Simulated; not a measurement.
**Ru_Mg in MgO (Fm-3m), charge +2**

Aim: the structure, spin and electronic states of Ru_Mg in MgO (Fm-3m) with charge +2. The model is a cell of 54 host atoms with 1 Mg taken out and 1 Ru put in.

Calculated with an electronic-structure code; plane-wave PAW DFT, r2SCAN; relaxation and single points of a defect supercell at fixed charge in a uniform background.

### Step 1. Starting point

The cell holds 54 atoms: 26 Mg, 27 O and 1 Ru. Its edges and angles: a = 8.925 Å, b = 8.925 Å, c = 8.925 Å, α = 60.0°, β = 60.0°, γ = 60.0°. It derives from MgO (space group Fm-3m). Nearest the centre at fractional (0.667, 0.667, 0.333): Ru51 at 0.00 Å, O28 at 2.10 Å, O32 at 2.10 Å, O44 at 2.10 Å, O50 at 2.10 Å, O46 at 2.10 Å, O34 at 2.10 Å, Mg35 at 2.98 Å. The cell carries charge +2.

Known beforehand: the electronic dielectric constant, 3.24, and the static one, 10.37, from a response run on this crystal (DFPT, PBEsol) at that run's own cell.

The cell's shortest repeat is 8.9 Å.

The total moment is held at 2 μB.

### Step 2. Geometry, r2SCAN

Each atom starts 0.05 Å or so off its site in a random direction: a symmetric start keeps its symmetry, and would miss off-centre moves and Jahn–Teller distortions. Forces are taken at one point at (¼, ¼, ¼). The cell holds 2 electrons fewer than the neutral one, with a uniform background that keeps it neutral on the whole. The moment is locked at 2 μB to get this spin state; other moments, where tried, are runs of their own.

qp2_M2.relax/input.yaml

```yaml
crystal:
  lattice:
    - [0.0, 6.31124291, 6.31124291]
    - [6.31124291, 0.0, 6.31124291]
    - [6.31124291, 6.31124291, 0.0]
  atoms:
    - { symbol: Mg, position: [0.0, 0.0, 0.0] }
    - { symbol: O, position: [0.16666667, 0.16666667, 0.16666667] }
    - { symbol: Mg, position: [0.0, 0.0, 0.33333333] }
    - { symbol: O, position: [0.16666667, 0.16666667, 0.5] }
    - { symbol: Mg, position: [0.0, 0.0, 0.66666667] }
    - { symbol: O, position: [0.16666667, 0.16666667, 0.83333333] }
    - { symbol: Mg, position: [0.0, 0.33333333, 0.0] }
    - { symbol: O, position: [0.16666667, 0.5, 0.16666667] }
    - { symbol: Mg, position: [0.0, 0.33333333, 0.33333333] }
    - { symbol: O, position: [0.16666667, 0.5, 0.5] }
    - { symbol: Mg, position: [0.0, 0.33333333, 0.66666667] }
    - { symbol: O, position: [0.16666667, 0.5, 0.83333333] }
    - { symbol: Mg, position: [0.0, 0.66666667, 0.0] }
    - { symbol: O, position: [0.16666667, 0.83333333, 0.16666667] }
    - { symbol: Mg, position: [0.0, 0.66666667, 0.33333333] }
    - { symbol: O, position: [0.16666667, 0.83333333, 0.5] }
    - { symbol: Mg, position: [0.0, 0.66666667, 0.66666667] }
    - { symbol: O, position: [0.16666667, 0.83333333, 0.83333333] }
    - { symbol: Mg, position: [0.33333333, 0.0, 0.0] }
    - { symbol: O, position: [0.5, 0.16666667, 0.16666667] }
    - { symbol: Mg, position: [0.33333333, 0.0, 0.33333333] }
    - { symbol: O, position: [0.5, 0.16666667, 0.5] }
    - { symbol: Mg, position: [0.33333333, 0.0, 0.66666667] }
    - { symbol: O, position: [0.5, 0.16666667, 0.83333333] }
    - { symbol: Mg, position: [0.33333333, 0.33333333, 0.0] }
    - { symbol: O, position: [0.5, 0.5, 0.16666667] }
    - { symbol: Mg, position: [0.33333333, 0.33333333, 0.33333333] }
    - { symbol: O, position: [0.5, 0.5, 0.5] }
    - { symbol: Mg, position: [0.33333333, 0.33333333, 0.66666667] }
    - { symbol: O, position: [0.5, 0.5, 0.83333333] }
    - { symbol: Mg, position: [0.33333333, 0.66666667, 0.0] }
    - { symbol: O, position: [0.5, 0.83333333, 0.16666667] }
    - { symbol: Mg, position: [0.33333333, 0.66666667, 0.33333333] }
    - { symbol: O, position: [0.5, 0.83333333, 0.5] }
    - { symbol: Mg, position: [0.33333333, 0.66666667, 0.66666667] }
    - { symbol: O, position: [0.5, 0.83333333, 0.83333333] }
    - { symbol: Mg, position: [0.66666667, 0.0, 0.0] }
    - { symbol: O, position: [0.83333333, 0.16666667, 0.16666667] }
    - { symbol: Mg, position: [0.66666667, 0.0, 0.33333333] }
    - { symbol: O, position: [0.83333333, 0.16666667, 0.5] }
    - { symbol: Mg, position: [0.66666667, 0.0, 0.66666667] }
    - { symbol: O, position: [0.83333333, 0.16666667, 0.83333333] }
    - { symbol: Mg, position: [0.66666667, 0.33333333, 0.0] }
    - { symbol: O, position: [0.83333333, 0.5, 0.16666667] }
    - { symbol: Mg, position: [0.66666667, 0.33333333, 0.33333333] }
    - { symbol: O, position: [0.83333333, 0.5, 0.5] }
    - { symbol: Mg, position: [0.66666667, 0.33333333, 0.66666667] }
    - { symbol: O, position: [0.83333333, 0.5, 0.83333333] }
    - { symbol: Mg, position: [0.66666667, 0.66666667, 0.0] }
    - { symbol: O, position: [0.83333333, 0.83333333, 0.16666667] }
    - { symbol: Ru, position: [0.66666667, 0.66666667, 0.33333333], spin: 2.0 }
    - { symbol: O, position: [0.83333333, 0.83333333, 0.5] }
    - { symbol: Mg, position: [0.66666667, 0.66666667, 0.66666667] }
    - { symbol: O, position: [0.83333333, 0.83333333, 0.83333333] }
  host:
    repeats: [3, 3, 3]
    atoms:
      - { symbol: Mg, position: [0.0, 0.0, 0.0] }
      - { symbol: O, position: [0.5, 0.5, 0.5] }
total_charge: 2
basis:
  ecutwfc: 500
  xc_grid: 2
hamiltonian:
  xc: r2scan
  pseudopotentials: { kind: paw, paw: { folder: soft_1 } }
kpoints:
  mp_grid: { grid: [1, 1, 1], shift: [0.25, 0.25, 0.25] }
magnetization:
  spin_polarized: true
  initial_magnetization: 2
  spin_locking: { lock_magnetization: hard }
scf:
  occupations: { method: fixed }
  max_iter: 80
output:
  forces: true
  charged_corrections:
    epsilon: 3.24
    static_epsilon: 10.37
    defect_position: [0.666667, 0.666667, 0.333333]
relax:
  f_tol: 0.02
  max_steps: 80
  random_displacement: { amplitude: 0.05, seed: 7944 }
checkpoint:
  write: "../qp2_M2.relax.run"
  compress: false
  write_wavefunctions: true
  write_every: 100000
```

Run with:

```console
$ dft run input.yaml --threads 4 --pin off --max-ram 15073MiB --backend cpu --events-out ev --progress --plain --runs-dir out
```

Numbers of over 12 decimals in the logs are rounded to 6 here.

Output:

```text
[... repeated set-up lines and file paths are left out, and long positions are rounded to six places ...]
Warning: This run holds its total moment fixed (magnetization.spin_locking.lock_magnetization: hard) and mixes its density by anderson or broyden (scf.mixing.algorithm, typed or taken by auto). [...]
Engine: dft, aarch64-unknown-linux-gnu
Pseudopotentials: kind: paw
Pseudopotential: Mg, paw, valence charge 10, recommended cutoff 500 eV (meta_gga), soft_1/Mg.paw
Pseudopotential: O, paw, valence charge 6, recommended cutoff 500 eV (meta_gga), soft_1/O.paw
Pseudopotential: Ru, paw, valence charge 16, recommended cutoff 500 eV (meta_gga), soft_1/Ru.paw
Functional definition: r2SCAN
  parameter k0 = 0.174
  parameter k1 = 0.065
  parameter a1 = 4.9479
  exchange = r2scan_x(k0 = k0, k1 = k1, a1 = a1)
  correlation = r2scan_c
Crystal: 54 atoms, lattice volume = 502.776 Å³
Basis set: ecut = 500 eV, 12675 PW (Γ), exchange–correlation on 144×144×144 points (8 copies of the dense FFT grid, shifted against one another)
Bands: 273, of which v1, the nominal top of the filled ones, is band 218 counted from 1 (217 counted from 0)
Symmetry: 1 space group operations
k-points: 1
Non-local potential: Mg, projectors of the file, l = 0: 3, l = 1: 2, l = 2: 1
Non-local potential: O, projectors of the file, l = 0: 2, l = 1: 2, l = 2: 1
Non-local potential: Ru, projectors of the file, l = 0: 3, l = 1: 2, l = 2: 2, l = 3: 1
PAW form: soft (Blöchl's): semilocal exchange-correlation on the pseudo side does not see the compensation charge
PAW frozen core: Mg, regenerated for the run's functional (the file was generated under x = pbe(κ = 0.804, μ = 0.219515), c = pbe(β = 0.066725))
PAW frozen core: O, regenerated for the run's functional (the file was generated under x = pbe(κ = 0.804, μ = 0.219515), c = pbe(β = 0.066725))
PAW frozen core: Ru, regenerated for the run's functional (the file was generated under x = pbe(κ = 0.804, μ = 0.219515), c = pbe(β = 0.066725))
PAW one-centre angular grid: Mg, 302 points (default); XC on 224 Gauss nodes
PAW one-centre angular grid: O, 302 points (default); XC on 160 Gauss nodes
PAW one-centre angular grid: Ru, 590 points (default); XC on 160 Gauss nodes
Initial density: superposition of atomic densities (chi_scale 0.1, normalization cell, long waves kept (reshape's long-wave potential 0.26 eV rms))
Starting moments: Σ|m| = 2 μB on 1 of 54 sites
Initial wavefunctions: pseudopotential atomic-orbital guess
Functional: x = r2scan, c = r2scan; τ floored in thin density (d = 2e-4 eV/Å³)
SCF iter   1: F=—  HF=-71430.931775 eV  |F-HF|=—  |Δ(HF+E_count)|=         —  Δρ=5.59e-2 (↑5.45e-2 ↓5.59e-2)  dr2=8.65e1  dr2_τ=9.88e-1  dr2_m=4.96e-1  M=2.000 μB ∫|m|=3.648 μB  β_m=1.20  ethr=3.10e-3  ⟨swp⟩=5.0  Hψ=1552  notcnv=0  defer=102
preconditioner: auto → Resta (q_TF=auto, 2.664 Å⁻¹)  ε∞=3.1  [insulator: Δε(μ)=0.537 eV  Ē_g=16.782 eV  n_scr=168 (ndim 8)  ℏωp=24.6 eV  f_vac=0.000  ε∞_Penn≈3.1]
spin=Collinear: Resta preconditioning applied to the charge; magnetization (m = ρ↑ − ρ↓) channel mixes plain (no charge-response kernel on spin).
SCF iter   2: F=—  HF=-71426.634372 eV  |F-HF|=—  |Δ(HF+E_count)|=    4.30e0  Δρ=3.60e-2 (↑3.37e-2 ↓3.60e-2)  dr2=1.55e1  dr2_τ=4.06e-1  dr2_m=4.70e-1  M=2.000 μB ∫|m|=2.360 μB  β_m=1.20  ethr=3.10e-3  ⟨swp⟩=3.5  Hψ=984  notcnv=0  defer=106  κ⁻¹=1.0e0(r=1)
SCF iter   3: F=—  HF=-71428.472237 eV  |F-HF|=—  |Δ(HF+E_count)|=    1.84e0  Δρ=2.24e-2 (↑2.24e-2 ↓2.14e-2)  dr2=6.16e0  dr2_τ=6.35e-2  dr2_m=5.78e-2  M=2.000 μB ∫|m|=2.219 μB  β_m=1.20  ethr=3.10e-3  ⟨swp⟩=2.5  Hψ=974  notcnv=0  defer=106  κ⁻¹=5.9e-2(r=2)
SCF iter   4: F=—  HF=-71430.330362 eV  |F-HF|=—  |Δ(HF+E_count)|=    1.86e0  Δρ=1.04e-2 (↑9.89e-3 ↓1.04e-2)  dr2=1.37e0  dr2_τ=2.04e-2  dr2_m=2.33e-2  M=2.000 μB ∫|m|=2.201 μB  β_m=1.20  ethr=1.41e-3  ⟨swp⟩=2.5  Hψ=993  notcnv=0  defer=106  κ⁻¹=2.3e-2(r=3)
SCF iter   5: F=—  HF=-71431.109578 eV  |F-HF|=—  |Δ(HF+E_count)|=   7.79e-1  Δρ=4.10e-3 (↑4.07e-3 ↓4.10e-3)  dr2=1.96e-1  dr2_τ=3.63e-3  dr2_m=8.41e-4  M=2.000 μB ∫|m|=2.182 μB  β_m=1.20  ethr=3.14e-4  ⟨swp⟩=2.0  Hψ=927  notcnv=0  defer=106  κ⁻¹=2.4e-3(r=4)
SCF iter   6: F=—  HF=-71431.191595 eV  |F-HF|=—  |Δ(HF+E_count)|=   8.20e-2  Δρ=2.14e-3 (↑2.01e-3 ↓2.14e-3)  dr2=4.27e-2  dr2_τ=6.53e-4  dr2_m=5.98e-4  M=2.000 μB ∫|m|=2.175 μB  β_m=1.20  ethr=4.50e-5  ⟨swp⟩=2.0  Hψ=838  notcnv=0  defer=106  κ⁻¹=4.7e-4(r=5)
SCF iter   7: F=—  HF=-71431.209119 eV  |F-HF|=—  |Δ(HF+E_count)|=   1.75e-2  Δρ=1.23e-3 (↑9.97e-4 ↓1.23e-3)  dr2=1.10e-2  dr2_τ=1.68e-4  dr2_m=2.39e-4  M=2.000 μB ∫|m|=2.173 μB  β_m=1.20  ethr=9.80e-6  ⟨swp⟩=3.0  Hψ=880  notcnv=0  defer=106  κ⁻¹=7.4e-5(r=6)
SCF iter   8: F=—  HF=-71431.214109 eV  |F-HF|=—  |Δ(HF+E_count)|=   4.99e-3  Δρ=6.48e-4 (↑5.52e-4 ↓6.48e-4)  dr2=3.09e-3  dr2_τ=3.75e-5  dr2_m=3.40e-5  M=2.000 μB ∫|m|=2.172 μB  β_m=1.20  ethr=2.52e-6  ⟨swp⟩=2.0  Hψ=876  notcnv=0  defer=106  κ⁻¹=1.9e-5(r=7)
SCF iter   9: F=—  HF=-71431.216121 eV  |F-HF|=—  |Δ(HF+E_count)|=   2.01e-3  Δρ=3.25e-4 (↑3.25e-4 ↓2.86e-4)  dr2=7.36e-4  dr2_τ=1.15e-5  dr2_m=2.36e-5  M=2.000 μB ∫|m|=2.172 μB  β_m=1.20  ethr=7.08e-7  ⟨swp⟩=2.0  Hψ=875  notcnv=0  defer=106  κ⁻¹=6.5e-6(r=8)
SCF iter  10: F=—  HF=-71431.216423 eV  |F-HF|=—  |Δ(HF+E_count)|=   3.03e-4  Δρ=1.88e-4 (↑1.48e-4 ↓1.88e-4)  dr2=1.25e-4  dr2_τ=7.34e-6  dr2_m=4.82e-5  M=2.000 μB ∫|m|=2.172 μB  β_m=1.20  ethr=1.69e-7  ⟨swp⟩=2.0  Hψ=865  notcnv=0  defer=106  κ⁻¹=7.5e-5(r=8)
SCF iter  11: F=—  HF=-71431.216576 eV  |F-HF|=—  |Δ(HF+E_count)|=   1.52e-4  Δρ=2.30e-4 (↑9.45e-5 ↓2.30e-4)  dr2=1.46e-4  dr2_τ=5.81e-6  dr2_m=4.16e-5  M=2.000 μB ∫|m|=2.172 μB  β_m=1.20  ethr=2.87e-8  ⟨swp⟩=2.0  Hψ=863  notcnv=0  defer=106  κ⁻¹=7.2e-6(r=8)
SCF iter  12: F=—  HF=-71431.216619 eV  |F-HF|=—  |Δ(HF+E_count)|=   4.32e-5  Δρ=2.04e-4 (↑8.87e-5 ↓2.04e-4)  dr2=1.25e-4  dr2_τ=4.39e-6  dr2_m=2.83e-5  M=2.000 μB ∫|m|=2.172 μB  β_m=1.20  ethr=2.87e-8  ⟨swp⟩=2.0  Hψ=863  notcnv=0  defer=106  κ⁻¹=4.6e-6(r=8)
SCF iter  13: F=—  HF=-71431.216672 eV  |F-HF|=—  |Δ(HF+E_count)|=   5.30e-5  Δρ=1.10e-4 (↑7.29e-5 ↓1.10e-4)  dr2=5.29e-5  dr2_τ=1.75e-6  dr2_m=4.59e-6  M=2.000 μB ∫|m|=2.172 μB  β_m=1.20  ethr=2.86e-8  ⟨swp⟩=3.0  Hψ=990  notcnv=0  defer=106  κ⁻¹=1.6e-5(r=8)
SCF iter  14: F=—  HF=-71431.216722 eV  |F-HF|=—  |Δ(HF+E_count)|=   5.04e-5  Δρ=4.00e-5 (↑3.83e-5 ↓4.00e-5)  dr2=1.14e-5  dr2_τ=4.47e-7  dr2_m=2.23e-7  M=2.000 μB ∫|m|=2.172 μB  β_m=1.20  ethr=1.21e-8  ⟨swp⟩=3.0  Hψ=992  notcnv=0  defer=106  κ⁻¹=5.2e-5(r=8)
[...]
SCF iter   2: F=—  HF=-71433.219983 eV  |F-HF|=—  |Δ(HF+E_count)|=   6.18e-4  Δρ=5.60e-5 (↑5.21e-5 ↓5.60e-5)  dr2=3.41e-5  dr2_τ=5.69e-7  dr2_m=2.95e-7  M=2.000 μB ∫|m|=2.169 μB  β_m=1.20  ethr=1.37e-8  ⟨swp⟩=2.0  Hψ=994  notcnv=0  defer=101  κ⁻¹=1.0e0(r=1)
SCF iter   3: F=—  HF=-71433.219987 eV  |F-HF|=—  |Δ(HF+E_count)|=   3.36e-6  Δρ=3.97e-5 (↑3.14e-5 ↓3.97e-5)  dr2=1.31e-5  dr2_τ=2.08e-7  dr2_m=2.56e-7  M=2.000 μB ∫|m|=2.169 μB  β_m=1.20  ethr=7.83e-9  ⟨swp⟩=2.0  Hψ=880  notcnv=0  defer=101  κ⁻¹=6.8e-2(r=2)
SCF iter   4: F=—  HF=-71433.219990 eV  |F-HF|=—  |Δ(HF+E_count)|=   3.46e-6  Δρ=3.11e-5 (↑2.06e-5 ↓3.11e-5)  dr2=4.61e-6  dr2_τ=4.68e-8  dr2_m=1.43e-7  M=2.000 μB ∫|m|=2.169 μB  β_m=1.20  ethr=3.02e-9  ⟨swp⟩=2.0  Hψ=881  notcnv=0  defer=101  κ⁻¹=2.7e-3(r=3)
SCF iter   5: F=—  HF=-71433.219991 eV  |F-HF|=—  |Δ(HF+E_count)|=   5.91e-7  Δρ=2.26e-5 (↑1.69e-5 ↓2.26e-5)  dr2=2.53e-6  dr2_τ=2.15e-8  dr2_m=4.31e-8  M=2.000 μB ∫|m|=2.169 μB  β_m=1.20  ethr=1.06e-9  ⟨swp⟩=2.0  Hψ=855  notcnv=0  defer=101  κ⁻¹=1.3e-3(r=4)
SCF iter   6: F=—  HF=-71433.219991 eV  |F-HF|=—  |Δ(HF+E_count)|=   4.25e-7  Δρ=7.32e-6 (↑7.32e-6 ↓5.14e-6)  dr2=2.24e-7  dr2_τ=3.72e-9  dr2_m=1.59e-8  M=2.000 μB ∫|m|=2.169 μB  β_m=1.20  ethr=5.80e-10  ⟨swp⟩=3.0  Hψ=1047  notcnv=0  defer=101  κ⁻¹=7.0e-4(r=5)
SCF iter   7: F=—  HF=-71433.219991 eV  |F-HF|=—  |Δ(HF+E_count)|=   1.46e-7  Δρ=4.04e-6 (↑3.51e-6 ↓4.04e-6)  dr2=6.88e-8  dr2_τ=2.20e-9  dr2_m=1.40e-8  M=2.000 μB ∫|m|=2.169 μB  β_m=1.20  ethr=2.29e-11  ⟨swp⟩=4.0  Hψ=1402  notcnv=0  κ⁻¹=3.4e-4(r=6)
SCF iter   8: F=-71433.219992 eV  HF=-71433.219992 eV  |F-HF|=1.75e-9  |Δ(HF+E_count)|=   3.67e-8  Δρ=1.92e-6 (↑1.53e-6 ↓1.92e-6)  dr2=1.73e-8  dr2_τ=4.38e-10  dr2_m=1.77e-9  M=2.000 μB ∫|m|=2.169 μB  ethr=1.58e-11  ⟨swp⟩=4.0  Hψ=1672  notcnv=0
SCF 8 converged in 8 iterations: F = -71433.219992 eV  dr2 = 1.73e-8
relax step   8: F+E_penalty+E_count = -71433.21999151 eV  Δ(F+E_penalty+E_count) = -7.728e-5 eV  max|allowed force component| = 3.568e-3 eV/Å  Δτ_max = 0.0015 Å  (8 SCF iters, accepted)
NSCF: frozen V_eff on 1 k-points
the band table was solved once a step of the walk had ended and its energy, with any forces and stress, was formed, with the checks that follow a solve (2276 applications of the Hamiltonian). They found nothing against the state; [...]
iter 1 solved again at ethr=3.98e-12 eV; its pass at ethr=3.10e-3 eV (dr2=1.73e-8 eV) is discarded
SCF iter   1: F=—  HF=-71433.219992 eV  |F-HF|=—  |Δ(HF+E_count)|=         —  Δρ=1.92e-6 (↑1.53e-6 ↓1.92e-6)  dr2=1.73e-8  dr2_τ=4.38e-10  dr2_m=1.77e-9  M=2.000 μB ∫|m|=2.169 μB  β_m=1.20  ethr=3.98e-12  ⟨swp⟩=1.0  Hψ=1516  notcnv=0
SCF iter   2: F=-71433.219992 eV  HF=-71433.219992 eV  |F-HF|=1.21e-9  |Δ(HF+E_count)|=   2.76e-9  Δρ=1.67e-6 (↑1.17e-6 ↓1.67e-6)  dr2=1.23e-8  dr2_τ=2.71e-10  dr2_m=8.34e-10  M=2.000 μB ∫|m|=2.169 μB  ethr=3.97e-12  ⟨swp⟩=3.0  Hψ=1374  notcnv=0
SCF 9 converged in 2 iterations: F = -71433.219992 eV  dr2 = 1.23e-8
NSCF: frozen V_eff on 1 k-points
the band table was solved once a step of the walk had ended and its energy, with any forces and stress, was formed, with the checks that follow a solve (1587 applications of the Hamiltonian). They found nothing against the state; [...]
SCF converged after 2 iterations
Stability not checked: this state was not tested for a lower state beside it, because the mixer in use, unlike msr1, does not test its closes by its own steps (another_mixer; see scf.mixing.algorithm and scf.lower_state_search)
Magnetization: 2.0000 μB (219.0000 up, 217.0000 down)
Absolute magnetization: 2.1751 μB (∫|ρ↑−ρ↓|, with the PAW one-centre terms)
Spin contamination: 0.0078 ħ² per cell (⟨S²⟩ above its minimum at these occupations)
Per-site moments (μB) at R_I (Å): [(-9.215054615996592e-5, 0.849129), (-0.0011578, 0.858870), (1.7633004376853967e-5, 0.868756), [... 51 left out ...]
Free energy (F): -71433.219992 eV
Harris-Foulkes:  -71433.219992 eV  (|F-HF|=1.21e-9)
Internal energy: -71433.219992 eV  (E = F + TS)
E sigma→0 (E₀):  -71433.219992 eV
Fermi energy:    9.340048 (↑ 8.752337, ↓ 9.340048) eV
--- Per-component energies (eV) ---
  E_band       = -8269.605081
  E_kinetic    = 6960.608606
  E_local      = -45881.169553  (includes V_loc(G=0)·N_el)
  E_nonlocal   = 6873.659406
  E_hartree    = 15275.173589
  E_xc         = -2781.411145
  E_vxc        = -4009.206938  (∫ρ·V_xc dr)
  E_paw        = -15883.508150  (= ΣΔE_a)
  E_vpaw       = -3021.376480  (= ΣTr[D̂ρ^β])
  E_aug_tail   = 0.008792  (compensation charges beyond the density's cutoff)
  E_vtau       = 257.524002  (kinetic-family band-sum trace: ∫τ·v_τ [+ j·A + Jᵃ·Aᵃ] dr)
  E_ewald      = -35994.726765
  E_core_change = -1.854772  (= ΣΔE_core)
  E_smearing   = -0.000000  (= −TS)
  E_closure    = 0.000000  (closes the sum)
  E_deformation_potential = 37.371833  (in the stress; not in F)
  Σ components = -71433.219992   (vs F -71433.219992, Δ=0.00e0)
--- Forces (eV/Å), atoms counted from 1 ---
  atom   1  Mg    -0.00091491     0.00004982     0.00129184
  atom   2  O      0.00015683     0.00019895     0.00060897
  [... 25 atoms left out ...]
  atom  28  O      0.00153123     0.00076125     0.00179622
  [... 3 atoms left out ...]
  atom  32  O      0.00005674     0.00265985     0.00061704
  [... 1 atom left out ...]
  atom  34  O      0.00201825     0.00042334    -0.00048413
  atom  35  Mg    -0.00009789    -0.00004522    -0.00167290
  [... 8 atoms left out ...]
  atom  44  O     -0.00106825     0.00053513     0.00123601
  [... 1 atom left out ...]
  atom  46  O      0.00002266    -0.00100769     0.00028321
  atom  47  Mg     0.00016255    -0.00169500    -0.00262229
  [... 2 atoms left out ...]
  atom  50  O     -0.00079770    -0.00030118     0.00158709
  atom  51  Ru     0.00101665    -0.00210867    -0.00348007
  [... 1 atom left out ...]
  atom  53  Mg     0.00168226    -0.00114844    -0.00115741
  [... 1 atom left out ...]
  max |Σ_I F_I| component: 8.20e-3 eV/Å
--- Charged-cell corrections in eV (Makov–Payne, q = +2.000 e, ε = 10.370) ---
  F (periodic)     = -71433.219992  (uncorrected; the corrections below are reported, never added to it)
  E_corr1          = +1.008752  (monopole, q²α_M/2εL)
  F Makov-Payne    = -71432.211239  (F + E_corr1; no measured alignment; for a localised charge, not one spread in a band: unchecked)
  no potential alignment in this run, which stands beside a crystal: run the host's input off dft write-host-input, and read the two finished runs by dft place-levels (neither reads a slab, a wire or a sheet, whose cell leaves a vacuum)
--- Band table (eV) ---
  k-point 0 ↑: bands = ["-67.3157", "-66.8345", "-66.8344", "-66.8166", [... 265 left out ...] "21.4828", "21.6977", "21.7604", "21.7790"]
  k-point 0 ↓: bands = ["-66.8346", "-66.8345", "-66.8162", "-66.8152", [... 265 left out ...] "21.4969", "21.7164", "21.7733", "21.8013"]
--- Relaxed structure (8 steps of the walk, 8 accepted, 0 SCFs on fresh bases) ---
  F+E_penalty+E_count = -71433.21999151 eV   max|allowed force component| = 3.568e-3 eV/Å
  atoms:
    - { symbol: Mg, position: [0.003360, 0.003967, -0.003574] }
    - { symbol: O, position: [0.166453, 0.167046, 0.165619] }
    [... 25 atoms left out ...]
    - { symbol: O, position: [0.509661, 0.510233, 0.491125] }
    [... 3 atoms left out ...]
    - { symbol: O, position: [0.503703, 0.830447, 0.170562] }
    [... 1 atom left out ...]
    - { symbol: O, position: [0.503069, 0.829760, 0.496125] }
    - { symbol: Mg, position: [0.327175, 0.668636, 0.672583] }
    [... 8 atoms left out ...]
    - { symbol: O, position: [0.829840, 0.504302, 0.170573] }
    [... 1 atom left out ...]
    - { symbol: O, position: [0.829186, 0.503631, 0.496158] }
    - { symbol: Mg, position: [0.668053, 0.327778, 0.672590] }
    [... 2 atoms left out ...]
    - { symbol: O, position: [0.823226, 0.823824, 0.175599] }
    - { symbol: Ru, position: [0.666461, 0.667034, 0.333354] }
    [... 1 atom left out ...]
    - { symbol: Mg, position: [0.666479, 0.667026, 0.671132] }
    [... 1 atom left out ...]
```

Wall time 3.9 min (4 threads of Arm Neoverse V2, shared host); peak memory 2.5 GiB.

[end of part 1 of 2]

[Logs are printed without paths, hosts, clocks, repeated set-up lines and the standing remarks that a program may print on its own settings, such as how far it seeks lower states.]

[Hosts, paths, dates, database ids (printed as entryN), source tags and the programs' standing remarks are cut or masked in the printed files.]

[A defect's name tells the site on which it was built; relaxed atoms can leave that site.]

[For some hosts the program warned that the k-mesh of the response run may be too coarse for force constants and the static dielectric constant; such warnings are not shown here.]
